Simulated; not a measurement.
Records of electronic-structure calculations. Some values are withheld and marked by numbers in brackets.

Li2Se (Fm-3m): from the cell to its phonons. The structure is cubic, space group Fm-3m (No. 225). Conventional cell: a = 5.849 Å, b = 5.849 Å, c = 5.849 Å, α = 90.00°, β = 90.00°, γ = 90.00°. Nearest to Li lie 4 Se at 2.53 Å. Nearest to Se lie 8 Li at 2.53 Å. Farther neighbours and most contacts between anions are not listed. The calculation used DFT LDA, scalar-relativistic, plane waves, PAW, with cutoff 420 eV, 8×8×8 k-mesh, 4×4×4 q-mesh, fixed occupations in one of its runs. The space group (within 0.01 Å) is Fm-3m and the volume per atom is 16.7 Å³. The gap on the k-mesh is 2.74 eV. The highest optical mode at the zone centre (no LO-TO term) is [2] and the top of the zone-centre spectrum with the field is [1]. The lowest optical zone-centre mode is 302 cm⁻¹. The mean high-frequency dielectric constant is 4.45 and the mean static dielectric constant is 7.55. The largest Born charge (third of the trace) is -1.84 e, the lowest mode on the q mesh (acoustic modes at Γ apart) is 63.6 cm⁻¹ and the highest frequency on the path or at a solved wavevector is 475 cm⁻¹. The zero-point energy per atom is 48.9 meV. The heat capacity at 300 K is 21.5 J/(mol atoms K) and the vibrational entropy at 300 K is 24.4 J/(mol atoms K). The Debye temperature (second moment) is 534 K and the imaginary modes on the 4×4×4 q mesh are none. It took 3 runs, 2.1 min in all on 4 threads of Arm Neoverse V2, shared host (the runs of this entry). The program's warnings: phonon interpolation lacks quadrupole term. The program warns that the interpolation holds no quadrupole term, so branches close to Γ can be off in this crystal. These are harmonic frequencies at zero temperature: anharmonic shifts, linewidths and thermal expansion are left out.

```xyz
3
Lattice="0.0000 2.9245 2.9245 2.9245 0.0000 2.9245 2.9245 2.9245 0.0000" Properties=species:S:1:pos:R:3 pbc="T T T"
Li    1.4622    1.4622    1.4622
Li    4.3867    4.3867    4.3867
Se    0.0000    0.0000    0.0000
```

**Question.** What are the withheld values?

[1] top of the zone-centre spectrum with the field (Li2Se (Fm-3m)): 393 cm⁻¹. With the macroscopic field of the longitudinal modes the top of the zone-centre spectrum lies at 393 cm⁻¹, against 364 cm⁻¹ without it.
[2] highest optical mode at the zone centre (no LO-TO term) (Li2Se (Fm-3m)): 364 cm⁻¹. Without the field, the optical modes at Γ span 302 to 364 cm⁻¹.

[Logs are printed without paths, hosts, clocks, repeated set-up lines and the standing remarks that a program may print on its own settings, such as how far it seeks lower states.]

[Hosts, paths, dates, database ids (printed as entryN), source tags and the programs' standing remarks are cut or masked in the printed files.]
